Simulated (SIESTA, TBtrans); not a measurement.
# Transport through point contact of two Ag(111) tips, apexes (Ag and Ag) 2.93 Å apart as built, 3 x 3 cell (relaxed at zero bias, lead layers held)

The experiment to be met: in break junctions of the monovalent metals, Ag among them, the last plateau before tunnelling lies close to 1 G0 and is taken as a one-atom contact (Quantum properties of atomic-sized conductors (review, 2002), arXiv cond-mat/0208239). A study of how the conductance of point contact of two Ag(111) tips, apexes (Ag and Ag) 2.93 Å apart as built, 3 x 3 cell (relaxed at zero bias, lead layers held) changes with the level of theory. The current runs along the third cell vector; the first and last atoms are layers of the leads.

Main program and level: SIESTA 5.4.2 and TBtrans 5.4.2; PBE, numerical atomic orbitals (SZP), PseudoDojo norm-conserving files converted to PSML; other levels are named step by step, in the first sound run; inputs show where later runs differ.

### Step 1. Starting point

The cell holds 71 atoms: 71 Ag. Its edges and angles: a = 8.803 Å, b = 8.803 Å, c = 26.650 Å, α = 90.0°, β = 90.0°, γ = 60.0°. Regions: left electrode layer, 27 atoms (27 Ag); scattering region, 17 atoms (17 Ag); right electrode layer, 27 atoms (27 Ag). The structure's axis is c.

### Step 2. Relaxing the channel

Contact distances set the coupling to the leads, so they are relaxed before any transport step; the lead layers are held so that they stay copies of the electrode cell.

The input, RELAX.fdf:

```
SystemLabel RELAX
NumberOfAtoms 71
NumberOfSpecies 1
%block ChemicalSpeciesLabel
  1 47 Ag
%endblock ChemicalSpeciesLabel
LatticeConstant 1.0 Ang
%block LatticeVectors
  8.803479 0.000000 0.000000
  4.401740 7.624037 0.000000
  0.000000 0.000000 26.650436
%endblock LatticeVectors
AtomicCoordinatesFormat Ang
%block AtomicCoordinatesAndAtomicSpecies
  0.000000 0.000000 1.198002 1
  1.467247 2.541346 1.198002 1
  2.934493 5.082691 1.198002 1
  2.934493 0.000000 1.198002 1
  4.401740 2.541346 1.198002 1
  5.868986 5.082691 1.198002 1
  5.868986 0.000000 1.198002 1
  7.336233 2.541346 1.198002 1
  8.803479 5.082691 1.198002 1
  1.467247 0.847115 3.594005 1
  2.934493 3.388461 3.594005 1
  4.401740 5.929806 3.594005 1
  4.401740 0.847115 3.594005 1
  5.868986 3.388461 3.594005 1
  7.336233 5.929806 3.594005 1
  7.336233 0.847115 3.594005 1
  8.803479 3.388461 3.594005 1
  10.270726 5.929806 3.594005 1
  2.934493 1.694230 5.990009 1
  4.401740 4.235576 5.990009 1
  5.868986 6.776922 5.990009 1
  5.868986 1.694230 5.990009 1
  7.336233 4.235576 5.990009 1
  8.803479 6.776922 5.990009 1
  8.803479 1.694230 5.990009 1
  10.270726 4.235576 5.990009 1
  11.737973 6.776922 5.990009 1
  4.401740 2.541346 8.386013 1
  7.336233 2.541346 8.386013 1
  5.868986 5.082691 8.386013 1
  5.868986 3.388461 10.662216 1
  5.868986 3.388461 13.592216 1
  4.401740 2.541346 15.868420 1
  7.336233 2.541346 15.868420 1
  5.868986 5.082691 15.868420 1
  2.934493 1.694230 18.264423 1
  4.401740 4.235576 18.264423 1
  5.868986 6.776922 18.264423 1
  5.868986 1.694230 18.264423 1
  7.336233 4.235576 18.264423 1
  8.803479 6.776922 18.264423 1
  8.803479 1.694230 18.264423 1
  10.270726 4.235576 18.264423 1
  11.737973 6.776922 18.264423 1
  0.000000 0.000000 20.660427 1
  1.467247 2.541346 20.660427 1
  2.934493 5.082691 20.660427 1
  2.934493 0.000000 20.660427 1
  4.401740 2.541346 20.660427 1
  5.868986 5.082691 20.660427 1
  5.868986 0.000000 20.660427 1
  7.336233 2.541346 20.660427 1
  8.803479 5.082691 20.660427 1
  1.467247 0.847115 23.056430 1
  2.934493 3.388461 23.056430 1
  4.401740 5.929806 23.056430 1
  4.401740 0.847115 23.056430 1
  5.868986 3.388461 23.056430 1
  7.336233 5.929806 23.056430 1
  7.336233 0.847115 23.056430 1
  8.803479 3.388461 23.056430 1
  10.270726 5.929806 23.056430 1
  2.934493 1.694230 25.452434 1
  4.401740 4.235576 25.452434 1
  5.868986 6.776922 25.452434 1
  5.868986 1.694230 25.452434 1
  7.336233 4.235576 25.452434 1
  8.803479 6.776922 25.452434 1
  8.803479 1.694230 25.452434 1
  10.270726 4.235576 25.452434 1
  11.737973 6.776922 25.452434 1
%endblock AtomicCoordinatesAndAtomicSpecies
XC.Functional GGA
XC.Authors PBE
PAO.BasisSize SZP
PAO.EnergyShift 0.01 Ry
PAO.SplitNorm 0.15
Mesh.Cutoff 200 Ry
ElectronicTemperature 1000 K
Spin non-polarized
MaxSCFIterations 70
SCF.MustConverge true
SCF.DM.Tolerance 0.001
SCF.H.Tolerance 0.01 eV
SCF.Mixer.Method Pulay
SCF.Mixer.Weight 0.05
SCF.Mixer.History 10
WriteMullikenPop 1
%block kgrid.MonkhorstPack
  2 0 0 0.0
  0 2 0 0.0
  0 0 1 0.0
%endblock kgrid.MonkhorstPack
MD.TypeOfRun Broyden
MD.Steps 30
MD.MaxForceTol 0.06 eV/Ang
MD.MaxDispl 0.15 Ang
Geometry.Must.Converge false
WriteForces true
WriteMDXmol true
%block Geometry.Constraints
  atom [1 -- 27]
  atom [36 -- 71]
%endblock Geometry.Constraints
```

Launch:

```
$ OMP_NUM_THREADS=1 mpirun -n 8 siesta RELAX.fdf > relax.out
```

The log of the run:

```text
[set-up: chosen lines alone; mixer, timer, moment and ruler lines and repeats of a warning are left out throughout]
                           *  WELCOME TO SIESTA  *
reinit: Reading from file RELAX.fdf
reinit: System Label: RELAX
Semicore shell(s) with  8 electrons included in the valence for Ag
%block PAO.Basis                 # Define Basis set
# WARNING: This information might be incomplete!
Ag                    5                    # Species label, number of l-shells
 n=4   0   1                         # n, l, Nzeta
   2.481
   1.000
 n=5   0   1                         # n, l, Nzeta
   6.899
   1.000
 n=4   1   1                         # n, l, Nzeta
   2.799
   1.000
 n=5   1   1                         # n, l, Nzeta
   6.899
   1.000
 n=4   2   1                         # n, l, Nzeta
   4.369
   1.000
%endblock PAO.Basis
siesta: System type = bulk
initatomlists: Number of atoms, orbitals, and projectors:     71   923  1278
redata: Spin configuration                          = none
redata: Mesh Cutoff                                 =   200.0000 Ry
redata: Max. number of SCF Iter                     =       70
Total number of electrons:  1349.000000
siesta: k-grid: Number of k-points = 4
  [ 1 -- 27 ]
  [ 36 -- 71 ]
                        Begin Broyden opt. move =      0
Attempting to read DM from file... Failed...
InitMesh: MESH = 72 x 72 x 240 = 1244160
InitMesh: Mesh cutoff (required, used) =   200.000   224.138 Ry
[...]
iscf     Eharris(eV)        E_KS(eV)     FreeEng(eV)     dDmax    Ef(eV) dHmax(eV)
   scf:    1  -298585.637451  -299122.699846  -299123.797920  0.665247 -0.403378 36.694231
   scf:    2  -298510.854236  -299086.404175  -299087.161838  0.211512 -1.107857 45.505550
   scf:    3  -299264.949036  -299282.105497  -299283.011310  0.170895 -1.027795 12.485175
   scf:    4  -299357.670224  -299324.048334  -299324.920870  0.060836 -1.533091 11.430938
   scf:    5  -299339.804035  -299334.432643  -299335.287804  0.014237 -1.639984  9.154419
   scf:    6  -299395.245687  -299376.637811  -299377.335364  0.130463 -2.564771  5.201321
   scf:    7  -299379.622757  -299379.331447  -299380.030757  0.010960 -2.540896  0.855210
   scf:    8  -299378.445435  -299379.444949  -299380.109415  0.020122 -2.563082  2.936104
   scf:    9  -299380.494045  -299380.139211  -299380.802268  0.008114 -2.560001  1.588996
   scf:   10  -299380.206444  -299380.181731  -299380.844661  0.006863 -2.563794  1.138197
   scf:   11  -299379.956503  -299380.227615  -299380.888974  0.021659 -2.571894  0.839614
   scf:   12  -299380.320524  -299380.282443  -299380.945604  0.002846 -2.564196  0.458295
[... 79 or more further cycles, with the geometry moves between them ...]
   scf:    5  -299380.887809  -299380.904833  -299381.568634  0.001050 -2.573847  0.319395
   scf:    6  -299380.918095  -299380.914313  -299381.578117  0.000326 -2.574439  0.082403
   scf:    7  -299380.912712  -299380.914349  -299381.578661  0.000458 -2.574649  0.053318
   scf:    8  -299380.914924  -299380.914682  -299381.578942  0.000394 -2.574452  0.024830
   scf:    9  -299380.913473  -299380.914402  -299381.578696  0.000454 -2.574065  0.058075
   scf:   10  -299380.914778  -299380.914674  -299381.578997  0.000196 -2.574319  0.016542
   scf:   11  -299380.914626  -299380.914658  -299381.579026  0.000146 -2.574262  0.005431
SCF Convergence by DM+H criterion
max |DM_out - DM_in|         :     0.0001459075
max |H_out - H_in|      (eV) :     0.0054314013
SCF cycle converged after 11 iterations
[...]
siesta: E_KS(eV) =          -299380.9147
[...]
Max    0.070810    constrained
[...]
[... cut ...]
[...]
outcoor: Relaxed atomic coordinates (Ang):
[...]
siesta: Final energy (eV):
siesta:  Band Struct. =  -43434.156381
siesta:       Kinetic =  102075.951041
siesta:       Hartree =  487823.768053
siesta:         Edftu =       0.000000
siesta:       Eso     =       0.000000
siesta:    Ext. field =       0.000000
siesta:         Exch. =  -42244.573285
siesta:         Corr. =   -2436.930084
siesta:     Bulk bias =       0.000000
siesta:   Exch.-corr. =  -44681.503368
siesta:  Ion-electron =-1083783.041545
siesta:       Ion-ion =  239183.910330
siesta:       Ekinion =       0.000000
siesta: D3 dispersion =       0.000000
siesta:         Total = -299380.915489
siesta:         Fermi =      -2.573812
[...]
WARNING: BASIS_ENTHALPY and BASIS_HARRIS_ENTHALPY files are deprecated. They will be removed in future releases.
[...]
Job completed
Job completed
```

Run time: 8.8 min. Hardware: 8 MPI ranks of Arm Neoverse V1, shared host; peak memory 1.8 GiB.

Step by step:

| step | energy less that of the first step (eV) |
| --- | --- |
| 1 | 0.0000 |
| 2 | -0.1133 |
| 3 | -0.3207 |
| 5 | 0.1749 |
| 6 | -0.0851 |
| 7 | -0.0526 |
| 8 | 0.0512 |
| 10 | -0.4673 |
| 11 | -0.5771 |
| 12 | -0.6067 |

The atoms that moved most (Å):

| atom | dx | dy | dz | length |
| --- | --- | --- | --- | --- |
| Ag30 | 0.000 | -0.089 | -0.173 | 0.194 |
| Ag29 | -0.077 | 0.044 | -0.173 | 0.194 |
| Ag35 | 0.000 | -0.093 | 0.171 | 0.194 |
| Ag34 | -0.080 | 0.046 | 0.171 | 0.194 |
| Ag28 | 0.077 | 0.044 | -0.172 | 0.194 |
| Ag33 | 0.080 | 0.046 | 0.171 | 0.194 |
| Ag31 | 0.000 | 0.000 | -0.141 | 0.141 |
| Ag32 | 0.000 | 0.000 | 0.132 | 0.132 |

This step gave:

```
free energy                            : -299381.5802 eV
Fermi energy                           : -2.574 eV
orbitals                               : 923
largest force component on a free atom : 0.03188 eV/Å
geometry steps                         : 13
```

The path lists 10 of the run's 13 geometries, picked evenly, with step numbers rebuilt afterwards that can be off by one. From the first geometry to the last the energy changes by -0.607 eV.

### Step 3. Bulk run of the lead

This step: PBE, numerical atomic orbitals (SZP), PseudoDojo norm-conserving files converted to PSML; periodic bulk run (SIESTA 5.4.2).

System of this step: principal layer of the lead. The cell holds 27 atoms: 27 Ag. Its edges and angles: a = 8.803 Å, b = 8.803 Å, c = 7.188 Å, α = 90.0°, β = 90.0°, γ = 60.0°. The structure's axis is c.

First the electrode alone: a periodic run of one principal layer, saved for the self-energies. Its Fermi level is the reference for all that follows.

The input, ELEC.fdf:

```
SystemLabel ELEC
NumberOfAtoms 27
NumberOfSpecies 1
%block ChemicalSpeciesLabel
  1 47 Ag
%endblock ChemicalSpeciesLabel
LatticeConstant 1.0 Ang
%block LatticeVectors
  8.803479 0.000000 0.000000
  4.401740 7.624037 0.000000
  0.000000 0.000000 7.188011
%endblock LatticeVectors
AtomicCoordinatesFormat Ang
%block AtomicCoordinatesAndAtomicSpecies
  0.000000 0.000000 1.198002 1
  1.467247 2.541346 1.198002 1
  2.934493 5.082691 1.198002 1
  2.934493 0.000000 1.198002 1
  4.401740 2.541346 1.198002 1
  5.868986 5.082691 1.198002 1
  5.868986 0.000000 1.198002 1
  7.336233 2.541346 1.198002 1
  8.803479 5.082691 1.198002 1
  1.467247 0.847115 3.594005 1
  2.934493 3.388461 3.594005 1
  4.401740 5.929806 3.594005 1
  4.401740 0.847115 3.594005 1
  5.868986 3.388461 3.594005 1
  7.336233 5.929806 3.594005 1
  7.336233 0.847115 3.594005 1
  8.803479 3.388461 3.594005 1
  10.270726 5.929806 3.594005 1
  2.934493 1.694230 5.990009 1
  4.401740 4.235576 5.990009 1
  5.868986 6.776922 5.990009 1
  5.868986 1.694230 5.990009 1
  7.336233 4.235576 5.990009 1
  8.803479 6.776922 5.990009 1
  8.803479 1.694230 5.990009 1
  10.270726 4.235576 5.990009 1
  11.737973 6.776922 5.990009 1
%endblock AtomicCoordinatesAndAtomicSpecies
XC.Functional GGA
XC.Authors PBE
PAO.BasisSize SZP
PAO.EnergyShift 0.01 Ry
PAO.SplitNorm 0.15
Mesh.Cutoff 250 Ry
ElectronicTemperature 300 K
Spin non-polarized
MaxSCFIterations 200
SCF.MustConverge true
SCF.DM.Tolerance 0.0001
SCF.H.Tolerance 0.001 eV
SCF.Mixer.Method Pulay
SCF.Mixer.Weight 0.05
SCF.Mixer.History 10
WriteMullikenPop 1
%block kgrid.MonkhorstPack
  3 0 0 0.0
  0 3 0 0.0
  0 0 14 0.0
%endblock kgrid.MonkhorstPack
Diag.ParallelOverK true
TS.HS.Save true
TS.DE.Save true
```

Launch:

```
$ OMP_NUM_THREADS=1 mpirun -n 8 siesta ELEC.fdf > periodic.lead.out
```

The log of the run:

```text
[set-up: chosen lines alone; mixer, timer, moment and ruler lines and repeats of a warning are left out throughout]
                           *  WELCOME TO SIESTA  *
reinit: Reading from file ELEC.fdf
reinit: System Label: ELEC
Semicore shell(s) with  8 electrons included in the valence for Ag
%block PAO.Basis                 # Define Basis set
# WARNING: This information might be incomplete!
Ag                    5                    # Species label, number of l-shells
 n=4   0   1                         # n, l, Nzeta
   2.481
   1.000
 n=5   0   1                         # n, l, Nzeta
   6.899
   1.000
 n=4   1   1                         # n, l, Nzeta
   2.799
   1.000
 n=5   1   1                         # n, l, Nzeta
   6.899
   1.000
 n=4   2   1                         # n, l, Nzeta
   4.369
   1.000
%endblock PAO.Basis
siesta: System type = bulk
initatomlists: Number of atoms, orbitals, and projectors:     27   351   486
redata: Spin configuration                          = none
redata: Mesh Cutoff                                 =   250.0000 Ry
redata: Max. number of SCF Iter                     =      200
Total number of electrons:   513.000000
siesta: k-grid: Number of k-points = 68
Attempting to read DM from file... Failed...
InitMesh: MESH = 80 x 80 x 72 = 460800
InitMesh: Mesh cutoff (required, used) =   250.000   277.300 Ry
[...]
iscf     Eharris(eV)        E_KS(eV)     FreeEng(eV)     dDmax    Ef(eV) dHmax(eV)
   scf:    1  -113692.308506  -113805.873563  -113805.894714  0.667463 -0.382791 10.013394
   scf:    2  -113825.543478  -113815.841123  -113815.856485  0.026954 -0.591191  9.024975
   scf:    3  -113879.885530  -113856.016276  -113856.029322  0.179891 -1.916373  0.603550
   scf:    4  -113855.040111  -113855.722684  -113855.732839  0.022882 -2.114937  0.887570
   scf:    5  -113856.394536  -113856.128030  -113856.140220  0.013507 -2.087885  0.122801
   scf:    6  -113856.127789  -113856.129865  -113856.142287  0.002468 -2.046573  0.057355
   scf:    7  -113856.131913  -113856.130939  -113856.143310  0.000370 -2.049089  0.035247
mix: Pulay -- inversion failed, > SVD [rank/size] 3 / 6
   scf:    8  -113856.131027  -113856.130983  -113856.143352  0.000028 -2.049741  0.033243
   scf:    9  -113856.131180  -113856.131083  -113856.143445  0.000047 -2.050024  0.030459
   scf:   10  -113856.131250  -113856.131167  -113856.143523  0.000044 -2.050283  0.027890
   scf:   11  -113856.131309  -113856.131239  -113856.143589  0.000040 -2.050521  0.025531
   scf:   12  -113856.131381  -113856.131311  -113856.143655  0.000044 -2.050714  0.023053
   scf:   13  -113856.131856  -113856.131640  -113856.143932  0.000392 -2.053096  0.000621
   scf:   14  -113856.131643  -113856.131642  -113856.143932  0.000018 -2.053085  0.000183
SCF Convergence by DM+H criterion
max |DM_out - DM_in|         :     0.0000175094
max |H_out - H_in|      (eV) :     0.0001827618
SCF cycle converged after 14 iterations
[...]
siesta: E_KS(eV) =          -113856.1316
[...]
Max    0.002320    constrained
[...]
siesta: Final energy (eV):
siesta:  Band Struct. =  -16386.483270
siesta:       Kinetic =   38756.748793
siesta:       Hartree =   26692.704679
siesta:         Edftu =       0.000000
siesta:       Eso     =       0.000000
siesta:    Ext. field =       0.000000
siesta:         Exch. =  -16056.417335
siesta:         Corr. =    -929.571136
siesta:     Bulk bias =       0.000000
siesta:   Exch.-corr. =  -16985.988471
siesta:  Ion-electron =  -94321.092518
siesta:       Ion-ion =  -67998.504124
siesta:       Ekinion =       0.000000
siesta: D3 dispersion =       0.000000
siesta:         Total = -113856.131642
siesta:         Fermi =      -2.053085
[...]
WARNING: BASIS_ENTHALPY and BASIS_HARRIS_ENTHALPY files are deprecated. They will be removed in future releases.
[...]
Mulliken Atomic Populations:
Atom #   charge [q] valence [e]  Species
     1     0.000014   18.999986  Ag
     2    -0.000006   19.000006  Ag
     3    -0.000006   19.000006  Ag
     4    -0.000006   19.000006  Ag
     5     0.000008   18.999992  Ag
     6    -0.000006   19.000006  Ag
     7    -0.000006   19.000006  Ag
     8    -0.000006   19.000006  Ag
     9     0.000008   18.999992  Ag
    10     0.000004   18.999996  Ag
    11    -0.000003   19.000003  Ag
    12     0.000004   18.999996  Ag
    13    -0.000003   19.000003  Ag
    14    -0.000003   19.000003  Ag
    15    -0.000000   19.000000  Ag
    16     0.000004   18.999996  Ag
    17    -0.000000   19.000000  Ag
    18     0.000000   19.000000  Ag
    19     0.000000   19.000000  Ag
    20     0.000000   19.000000  Ag
    21     0.000004   18.999996  Ag
    22     0.000000   19.000000  Ag
    23    -0.000002   19.000002  Ag
    24    -0.000003   19.000003  Ag
    25     0.000004   18.999996  Ag
    26    -0.000002   19.000002  Ag
    27     0.000004   18.999996  Ag
--------------------
 Total    -0.000000
[...]
Job completed
Job completed
```

Wall time 34 s (8 MPI ranks); peak memory 1.6 GiB.

This step gave:

```
free energy                                    : -113856.1439 eV
Fermi energy                                   : -2.053 eV
orbitals                                       : 351
largest coupling past the next principal layer : 0 eV
```

SIESTA lists orbital radii in bohr. The longest on the lead's atoms, 6.90 bohr, is 3.65 Å, so two such orbitals overlap up to 7.30 Å; the nearest atoms of layers two apart are 9.73 Å apart. The projectors of the pseudopotentials let the Hamiltonian reach a little farther than the overlap.

The open system couples each principal layer to its neighbours alone. The stored Hamiltonian has no element past the next layer.

[end of part 1 of 3]

[Logs are printed without paths, hosts, clocks, repeated set-up lines and the standing remarks that a program may print on its own settings, such as how far it seeks lower states.]

[Hosts, paths, dates, database ids (printed as entryN), source tags and the programs' standing remarks are cut or masked in the printed files.]

[The hand estimate by Mott's formula is printed only where it lies within 25 % of the full integral.]
